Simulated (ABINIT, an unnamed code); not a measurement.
**BaO2 (I4/mmm): changed settings of a GW run in ABINIT**

A base run on BaO2 (I4/mmm), then changed inputs.

Main program and level: ABINIT 10.8.3; LDA and many-body steps on it, plane waves.

### Step 1. The starting structure

Symmetry: I4/mmm, No. 139, tetragonal system. Conventional cell: a = 3.802 Å, b = 3.802 Å, c = 6.779 Å, α = 90.00°, β = 90.00°, γ = 90.00°. Nearest to Ba lie 10 O at 2.65 to 2.79 Å. Nearest to O lie 1 O at 1.48 Å and 5 Ba at 2.65 to 2.79 Å. Farther neighbours and most contacts between anions are not listed.

The cell and positions come from the Crystallography Open Database and are kept as given unless a step says otherwise. Spin-orbit coupling is left out unless a step names it.

### Step 2. Screening, 4×4×4 mesh, 56 bands, screening to 114.3 eV

This step: ABINIT 10.8.3; RPA screening on LDA, plane waves, norm-conserving pseudopotentials.

The RPA dielectric matrix is built and inverted for each q.

run.abi

```
acell 3*1.0 Angstrom
rprim 
  -1.900800000000 1.900800000000 3.389300000000
  1.900800000000 -1.900800000000 3.389300000000
  1.900800000000 1.900800000000 -3.389300000000
ntypat 2
znucl 56 8
natom 3
typat 1 2 2
xred 
  0.000000000000 0.000000000000 0.000000000000
  0.390700000000 0.390700000000 0.000000000000
  0.609300000000 0.609300000000 0.000000000000
pp_dirpath "pseudos"
pseudos "Ba.upf, O.upf"
ecut 36
ngkpt 4 4 4
nshiftk 1
shiftk 0 0 0
kptopt 1
chksymbreak 0
istwfk *1
occopt 1
irdwfk 1
optdriver 3
nband 56
ecuteps 4.2
inclvkb 2
awtr 1
symchi 1
indata_prefix "in"
outdata_prefix "out"
tmpdata_prefix "tmp"
```

Launch:

```sh
$ OMP_NUM_THREADS=1 mpirun -n 4 abinit run.abi > log
```

The program printed:

```text
.Version 10.8.3 of ABINIT. v10.8.2 released Aug 2026.

 Symmetries : space group I4/m m m (#139); Bravais tI (body-center tetrag.)
[... echo of the input left out ...]
== DATASET  1 ==================================================================
-   mpi_nproc: 4, omp_nthreads: 1 (-1 if OMP is not activated)

--- !DatasetInfo
iteration_state: {dtset: 1, }
dimensions: {natom: 3, nkpt: 13, mband: 56, nsppol: 1, nspinor: 1, nspden: 1, mpw: 3438, }
cutoff_energies: {ecut:  36.0, pawecutdg:  -1.0, }
electrons: {nelect:   2.20000000E+01, charge:   0.00000000E+00, occopt:   1.00000000E+00, tsmear:   1.00000000E-02, }

 SCREENING: Calculation of the susceptibility and dielectric matrices

 Based on a program developped by R.W. Godby, V. Olevano, G. Onida, and L. Reining.
 Incorporated in ABINIT by V. Olevano, G.-M. Rignanese, and M. Torrent.
.Using double precision arithmetic ; gwpc =  8

[... cell and pseudopotentials left out ...]
--------------------------------------------------------------------------------

 ==== K-mesh for the wavefunctions ====
 Number of points in the irreducible wedge :    13
[... list of points left out ...]
 Together with 16 symmetry operations and time-reversal symmetry
 yields    64 points in the full Brillouin Zone.

 ==== Q-mesh for the screening function ====
 Number of points in the irreducible wedge :    13
[... list of points left out ...]
 Together with 16 symmetry operations and time-reversal symmetry
 yields    64 points in the full Brillouin Zone.

 setmesh: FFT mesh size selected  =    45x   45x   45
          total number of points  =        91125

 vcoul_init : cutoff-mode = AUXILIARY_FUNCTION
 q-points for optical limit:   1
     1)      0.000010    0.000020    0.000030

- screening: taking advantage of time-reversal symmetry
- Maximum band index for partially occupied states nbvw = 11
- Remaining bands to be divided among processors   nbcw = 45
- Number of bands treated by each node ~11

 Number of electrons calculated from density =   22.0000; Expected =   22.0000
 average of density, n =  0.066555
 r_s =    1.5308
 omega_plasma =   24.8855 [eV]

 calculating chi0 at frequencies [eV] :
  1    0.000000E+00    0.000000E+00
  2    0.000000E+00    2.488555E+01

--------------------------------------------------------------------------------
  q-point number  1        q = ( 0.000000, 0.000000, 0.000000) [r.l.u.]
--------------------------------------------------------------------------------
[... chi0 elements left out ...]
 For q-point:  0.000010 0.000020 0.000030
  dielectric constant =   3.4515
  dielectric constant without local fields =   3.8082

  Average fulfillment of the sum rule on Im[epsilon] for q-point    1 :     55.46  [%]
[... wings left out ...]
  q-point number  2        q = ( 0.250000, 0.000000, 0.000000) [r.l.u.]
--------------------------------------------------------------------------------
[... chi0 elements left out ...]
  Average fulfillment of the sum rule on Im[epsilon] for q-point    2 :     73.42  [%]

 [... 11 further q-points ...]
```

Elapsed: 67 s, on 4 MPI ranks of Intel Xeon 6975P-C (Granite Rapids), shared host; peak memory 2.1 GiB; 4.4 min of CPU time.

This step gave:

- ε∞ with local fields, on this mesh, along the program's q direction: 3.451
- the same without local fields: 3.808
- plasma frequency: 24.89 eV
- plane waves in the screening matrix: 129

Local fields lower ε∞ by 9 %.

### Step 3. Base

The self-energy is evaluated for the states that the input lists, and the levels follow from it, in one-shot runs by the linearised quasiparticle equation.

This step: G0W0 on LDA, plane waves, norm-conserving pseudopotentials.

run.abi: that of step 2 with these lines changed.

```diff
@@ -24,8 +24,17 @@
 irdwfk 1
-optdriver 3
+optdriver 4
 nband 56
+gwcalctyp 0
+ecutsigx 36
+symsigma 1
+nkptgw 2
+kptgw 
+  0.5000000000 0.5000000000 0.5000000000
+  0.0000000000 0.0000000000 0.0000000000
+bdgw 
+  10 13
+  10 13
 ecuteps 4.2
-inclvkb 2
-awtr 1
-symchi 1
+irdscr 1
+ppmodel 1
 indata_prefix "in"
```

The program printed:

```text
.Version 10.8.3 of ABINIT. v10.8.2 released Aug 2026.

 Symmetries : space group I4/m m m (#139); Bravais tI (body-center tetrag.)
[... echo of the input left out ...]
== DATASET  1 ==================================================================
-   mpi_nproc: 4, omp_nthreads: 1 (-1 if OMP is not activated)

--- !DatasetInfo
iteration_state: {dtset: 1, }
dimensions: {natom: 3, nkpt: 13, mband: 56, nsppol: 1, nspinor: 1, nspden: 1, mpw: 3438, }
cutoff_energies: {ecut:  36.0, pawecutdg:  -1.0, }
electrons: {nelect:   2.20000000E+01, charge:   0.00000000E+00, occopt:   1.00000000E+00, tsmear:   1.00000000E-02, }

 SIGMA: Calculation of the GW corrections

 Based on a program developped by R.W. Godby, V. Olevano, G. Onida, and L. Reining.
 Incorporated in ABINIT by V. Olevano, G.-M. Rignanese, and M. Torrent.
.Using double precision arithmetic ; gwpc =  8

[... cell and pseudopotentials left out ...]
--------------------------------------------------------------------------------

 ==== K-mesh for the wavefunctions ====
 Number of points in the irreducible wedge :    13
[... list of points left out ...]
 Together with 16 symmetry operations and time-reversal symmetry
 yields    64 points in the full Brillouin Zone.

 ==== Q-mesh for screening function ====
 Number of points in the irreducible wedge :    13
[... list of points left out ...]
 Together with 16 symmetry operations and time-reversal symmetry
 yields    64 points in the full Brillouin Zone.

 vcoul_init : cutoff-mode = AUXILIARY_FUNCTION
 q-points for optical limit:   1
     1)      0.000010    0.000020    0.000030
 setmesh: FFT mesh size selected  =    72x   72x   72
          total number of points  =       373248

 Number of electrons calculated from density =   22.0000; Expected =   22.0000
 average of density, n =  0.066555
 r_s =    1.5308
 omega_plasma =   24.8855 [eV]

 === KS Band Gaps ===
  >>>> For spin  1
   Minimum direct gap =   1.9955 [eV], located at k-point      :   0.5000  0.5000  0.5000
   Fundamental gap    =   1.9955 [eV], Top of valence bands at :   0.5000  0.5000  0.5000
                                       Bottom of conduction at :   0.5000  0.5000  0.5000
 SIGMA fundamental parameters:
 PLASMON POLE MODEL  1
 number of plane-waves for SigmaX                 3385
 number of plane-waves for SigmaC and W            129
 number of plane-waves for wavefunctions          3385
 number of bands                                    56
 number of independent spin polarizations            1
 number of spinorial components                      1
 number of k-points in IBZ                          13
 number of q-points in IBZ                          13
 number of symmetry operations                      16
 number of k-points in BZ                           64
 number of q-points in BZ                           64
 number of frequencies for dSigma/dE                 9
 frequency step for dSigma/dE [eV]                0.25
 number of omega for Sigma on real axis              0
 max omega for Sigma on real axis  [eV]           0.00
 zcut for avoiding poles [eV]                     0.10

 EPSILON^-1 parameters (SCR file):
 dimension of the eps^-1 matrix on file            129
 dimension of the eps^-1 matrix used               129
 number of plane-waves for wavefunctions          3385
 number of bands                                    56
 number of q-points in IBZ                          13
 number of frequencies                               2
 number of real frequencies                          1
 number of imag frequencies                          1

 matrix elements of self-energy operator (all in [eV])

 Perturbative Calculation

--- !SelfEnergy_ee
iteration_state: {dtset: 1, }
kpoint     : [   0.500,    0.500,    0.500, ]
spin       : 1
KS_gap     :    1.995
QP_gap     :    3.847
Delta_QP_KS:    1.852
data: !SigmaeeData |
     Band     E0 <VxcDFT>   SigX SigC(E0)      Z dSigC/dE  Sig(E)    E-E0       E
       10   5.349 -19.887 -25.615   4.973   0.784  -0.276 -20.479  -0.592   4.756
       11   5.349 -19.887 -25.615   4.973   0.784  -0.276 -20.479  -0.592   4.756
       12   7.344  -9.380  -4.470  -3.449   0.862  -0.160  -8.121   1.260   8.604
       13   9.523 -19.139 -12.076  -4.149   0.791  -0.265 -16.835   2.304  11.827

--- !SelfEnergy_ee
iteration_state: {dtset: 1, }
kpoint     : [   0.000,    0.000,    0.000, ]
spin       : 1
KS_gap     :    4.392
QP_gap     :    6.583
Delta_QP_KS:    2.191
data: !SigmaeeData |
     Band     E0 <VxcDFT>   SigX SigC(E0)      Z dSigC/dE  Sig(E)    E-E0       E
       10   4.146 -17.593 -23.245   4.657   0.788  -0.269 -18.377  -0.784   3.362
       11   4.146 -17.593 -23.245   4.657   0.788  -0.269 -18.377  -0.784   3.362
       12   8.538  -9.924  -4.713  -3.573   0.859  -0.164  -8.516   1.407   9.945
       13   9.789 -10.366  -5.172  -3.599   0.857  -0.167  -9.000   1.366  11.156

== END DATASET(S) ==============================================================
================================================================================

 -outvars: echo values of variables after computation  --------
           etotal      0.0000000000E+00
            nband          56
             nkpt          13
          spgroup         139
 [... the other variables as echoed above ...]

 Calculation completed.
```

The job ended after 8.6 s (4 MPI ranks; peak memory 1.9 GiB).

This step gave:

```yaml
g0w0_gap_on_the_points_computed: 3.848 eV
starting_gap_on_the_mesh: 1.995 eV
k_of_the_valence_top: 0.5, 0.5, 0.5
k_of_the_conduction_bottom: 0.5, 0.5, 0.5
z_at_the_valence_top: 0.784
z_at_the_conduction_bottom: 0.862
least_direct_g0w0_gap_on_the_computed_points: 3.848 eV
```

The gap on the mesh goes from 2.00 eV to 3.85 eV, a correction of +1.85 eV.

### Step 4. Scissors in G

run.abi: that of step 3 with these lines changed.

```diff
@@ -39,2 +39,3 @@
 ppmodel 1
+mbpt_sciss 0.5 eV
 indata_prefix "in"
```

The program printed:

```text
.Version 10.8.3 of ABINIT. v10.8.2 released Aug 2026.

 Symmetries : space group I4/m m m (#139); Bravais tI (body-center tetrag.)
[... echo of the input left out ...]
== DATASET  1 ==================================================================
-   mpi_nproc: 4, omp_nthreads: 1 (-1 if OMP is not activated)

--- !DatasetInfo
iteration_state: {dtset: 1, }
dimensions: {natom: 3, nkpt: 13, mband: 56, nsppol: 1, nspinor: 1, nspden: 1, mpw: 3438, }
cutoff_energies: {ecut:  36.0, pawecutdg:  -1.0, }
electrons: {nelect:   2.20000000E+01, charge:   0.00000000E+00, occopt:   1.00000000E+00, tsmear:   1.00000000E-02, }

 SIGMA: Calculation of the GW corrections

 Based on a program developped by R.W. Godby, V. Olevano, G. Onida, and L. Reining.
 Incorporated in ABINIT by V. Olevano, G.-M. Rignanese, and M. Torrent.
.Using double precision arithmetic ; gwpc =  8

[... cell and pseudopotentials left out ...]
--------------------------------------------------------------------------------

 ==== K-mesh for the wavefunctions ====
 Number of points in the irreducible wedge :    13
[... list of points left out ...]
 Together with 16 symmetry operations and time-reversal symmetry
 yields    64 points in the full Brillouin Zone.

 ==== Q-mesh for screening function ====
 Number of points in the irreducible wedge :    13
[... list of points left out ...]
 Together with 16 symmetry operations and time-reversal symmetry
 yields    64 points in the full Brillouin Zone.

 vcoul_init : cutoff-mode = AUXILIARY_FUNCTION
 q-points for optical limit:   1
     1)      0.000010    0.000020    0.000030
 setmesh: FFT mesh size selected  =    72x   72x   72
          total number of points  =       373248

 Number of electrons calculated from density =   22.0000; Expected =   22.0000
[...]
max omega for Sigma on real axis  [eV]           0.00
 zcut for avoiding poles [eV]                     0.10
 scissor energy [eV]                              0.50

 EPSILON^-1 parameters (SCR file):
 dimension of the eps^-1 matrix on file            129
 dimension of the eps^-1 matrix used               129
 number of plane-waves for wavefunctions          3385
 number of bands                                    56
 number of q-points in IBZ                          13
 number of frequencies                               2
 number of real frequencies                          1
 number of imag frequencies                          1

 matrix elements of self-energy operator (all in [eV])

 Perturbative Calculation

--- !SelfEnergy_ee
iteration_state: {dtset: 1, }
kpoint     : [   0.500,    0.500,    0.500, ]
spin       : 1
KS_gap     :    1.995
QP_gap     :    3.896
Delta_QP_KS:    1.901
data: !SigmaeeData |
     Band     E0 <VxcDFT>   SigX SigC(E0)      Z dSigC/dE  Sig(E)    E-E0       E
       10   5.349 -19.887 -25.615   4.990   0.785  -0.275 -20.466  -0.579   4.769
       11   5.349 -19.887 -25.615   4.990   0.785  -0.275 -20.466  -0.579   4.769
       12   7.344  -9.380  -4.470  -3.458   0.862  -0.160  -8.059   1.322   8.666
[...]
--- !SelfEnergy_ee
iteration_state: {dtset: 1, }
kpoint     : [   0.000,    0.000,    0.000, ]
spin       : 1
KS_gap     :    4.392
QP_gap     :    6.635
Delta_QP_KS:    2.243
data: !SigmaeeData |
     Band     E0 <VxcDFT>   SigX SigC(E0)      Z dSigC/dE  Sig(E)    E-E0       E
[...]
12   8.538  -9.924  -4.713  -3.581   0.860  -0.163  -8.453   1.471  10.009
       13   9.789 -10.366  -5.172  -3.608   0.857  -0.167  -8.935   1.431  11.220

== END DATASET(S) ==============================================================
================================================================================

 -outvars: echo values of variables after computation  --------
           etotal      0.0000000000E+00
            nband          56
             nkpt          13
          spgroup         139
 [... the other variables as echoed above ...]

 Calculation completed.
```

The job ended after 9.8 s (4 MPI ranks; peak memory 2 GiB).

This step gave:

```
G0W0 gap on the points computed              : 3.897 eV
starting gap on the mesh                     : 1.995 eV
k of the valence top                         : 0.5, 0.5, 0.5
k of the conduction bottom                   : 0.5, 0.5, 0.5
Z at the valence top                         : 0.785
Z at the conduction bottom                   : 0.862
least direct G0W0 gap on the computed points : 3.897 eV
```

### Step 5. Point off the mesh

run.abi: that of step 4 with these lines changed.

```diff
@@ -29,9 +29,7 @@
 symsigma 1
-nkptgw 2
+nkptgw 1
 kptgw 
-  0.5000000000 0.5000000000 0.5000000000
-  0.0000000000 0.0000000000 0.0000000000
+  0.137 0.291 0
 bdgw 
-  10 13
-  10 13
+  11 12
 ecuteps 4.2
@@ -39,3 +37,2 @@
 ppmodel 1
-mbpt_sciss 0.5 eV
 indata_prefix "in"
```

The program printed:

```text
.Version 10.8.3 of ABINIT. v10.8.2 released Aug 2026.

 Symmetries : space group I4/m m m (#139); Bravais tI (body-center tetrag.)
================================================================================
 Values of the parameters that define the memory need of the present run
     intxc =       0    ionmov =       0      iscf =       7    lmnmax =       6
     lnmax =       6     mgfft =      48  mpssoang =       3    mqgrid =    3001
     natom =       3  nloc_mem =       1    nspden =       1   nspinor =       1
    nsppol =       1      nsym =      16    n1xccc =    2501    ntypat =       2
    occopt =       1   xclevel =       1
-    mband =          56        mffmem =           1         mkmem =           4
       mpw =        3438          nfft =      110592          nkpt =          13
================================================================================
  Rough estimation (10% accuracy) of disk space for files :
================================================================================

--------------------------------------------------------------------------------
------------- Echo of variables that govern the present computation ------------
--------------------------------------------------------------------------------
 -outvars: echo values of preprocessed input variables --------
            acell      1.8897261259E+00  1.8897261259E+00  1.8897261259E+00 Bohr

             bdgw          11      12
      chksymbreak           0
             ecut      3.60000000E+01 Hartree
          ecuteps      4.20000000E+00 Hartree
         ecutsigx      3.60000000E+01 Hartree
          ecutwfn      3.60000000E+01 Hartree
-          fftalg         312
           irdscr           1
           irdwfk           1

              ixc       -1012
[...]
- Ba Generated using ONCVPSP code by D. R. Hamann
- 56.00000  10.00000  180309                  znucl, zion, pspdat
12 -1012 2 -1 1912                            pspcod,pspxc,lmax,lloc,mmax
     nproj     2     2     2
  pspatm : epsatm=   25.95172157
         --- l  ekb(1:nproj) -->
[...]
pspatm: atomic psp has been read  and splines computed

- O Generated using ONCVPSP code by D. R. Hamann
-  8.00000   6.00000  201201                  znucl, zion, pspdat
12 -1012 2 -1 926                             pspcod,pspxc,lmax,lloc,mmax
     nproj     2     2     1
  pspatm : epsatm=    6.27558587
         --- l  ekb(1:nproj) -->
             0    6.026028    0.816167
             1   -4.798959   -1.172522
             2   -1.033686
 pspatm: atomic psp has been read  and splines computed

   8.47063653E+02                                ecore*ucvol(ha*bohr**3)
--------------------------------------------------------------------------------

 ==== K-mesh for the wavefunctions ====
 Number of points in the irreducible wedge :    13
 Reduced coordinates and weights :

     1)     0.00000000E+00  0.00000000E+00  0.00000000E+00       0.01563
     2)     2.50000000E-01  0.00000000E+00  0.00000000E+00       0.12500
     3)     5.00000000E-01  0.00000000E+00  0.00000000E+00       0.06250
[...]
12)    -2.50000000E-01 -2.50000000E-01  2.50000000E-01       0.03125
    13)     5.00000000E-01  5.00000000E-01  5.00000000E-01       0.01563

 Together with 16 symmetry operations and time-reversal symmetry
 yields    64 points in the full Brillouin Zone.

--- !ERROR
message: |
    k-point [ 1.3700E-01,  2.9100E-01,  0.0000E+00]  not in the list of k points treated in the preparatory SCF run.
     Change kptgw, or shiftk of previous run.

--- !ERROR
message: |
    k-point [ 1.3700E-01,  2.9100E-01,  0.0000E+00]  not in the list of k points treated in the preparatory SCF run.
     Change kptgw, or shiftk of previous run.

--- from the log ---
k-point [ 1.3700E-01,  2.9100E-01,  0.0000E+00]  not in the list of k points treated in the preparatory SCF run.
     Change kptgw, or shiftk of previous run.
```

Elapsed: 1.8 s, on 4 MPI ranks; peak memory 0.06 GiB.

The run stopped with an error after 1.8 s.

The program's words: k-point [ 1.3700E-01,  2.9100E-01,  0.0000E+00]  not in the list of k points treated in the preparatory SCF run. Change kptgw, or shiftk of previous run.

The fault put into this input: point off the mesh.

### Step 6. The runs together

Times are wall times on 4 MPI ranks of Intel Xeon 6975P-C (Granite Rapids), shared host, good to a factor of about two. A run's time includes the screening step that it read.

```tsv
run	mesh	bands	screening cutoff (eV)	DFT gap (eV)	gap on the mesh (eV)	direct (eV)	ε∞ used	time
base	4×4×4	56	114.3	1.995	3.848	3.848	3.45	75 s
scissors in G	4×4×4	56	114.3	1.995	3.897	3.897	3.45	76 s
```

### Step 7. What came out

```json
{
  "base": "3.848 eV",
  "scissors in G": "3.897 eV",
  "known limits": "not at the basis limit; no spin-orbit coupling"
}
```

In words: Scissors in G: +0.049 eV against base (keys changed: mbpt_sciss). Bands and cutoff are finite, so the gap is not at the basis limit. The miss can reach some tenths of an eV and take either sign; the mesh is an error of its own. In the G0W0 runs levels were corrected at 2 k points alone, so a gap called «on the mesh» is the least over those, and an edge elsewhere would be missed. The many-body steps are scalar-relativistic: spin-orbit coupling is not in them.

[Paths, hosts, dates, memory and timing lines, banners, echoed tables and standing remarks are left out of the program output.]

[Logs are printed without paths, hosts, clocks, repeated set-up lines and the standing remarks that a program may print on its own settings, such as how far it seeks lower states.]

[Runs of the session that timed out or met a known fault of the program may be left out.]

[Hosts, paths, dates, database ids (printed as entryN), source tags and the programs' standing remarks are cut or masked in the printed files.]

[G0W0 gaps are taken among the corrected bands and points alone; a level outside them can change the order at an edge.]

[Where the unnamed code stands beside ABINIT at settings called matched, ABINIT's density can come from a denser mesh and the files from another edition; pairs whose starting gaps differed by over 0.03 eV were left out, so agreement reads better than it is.]
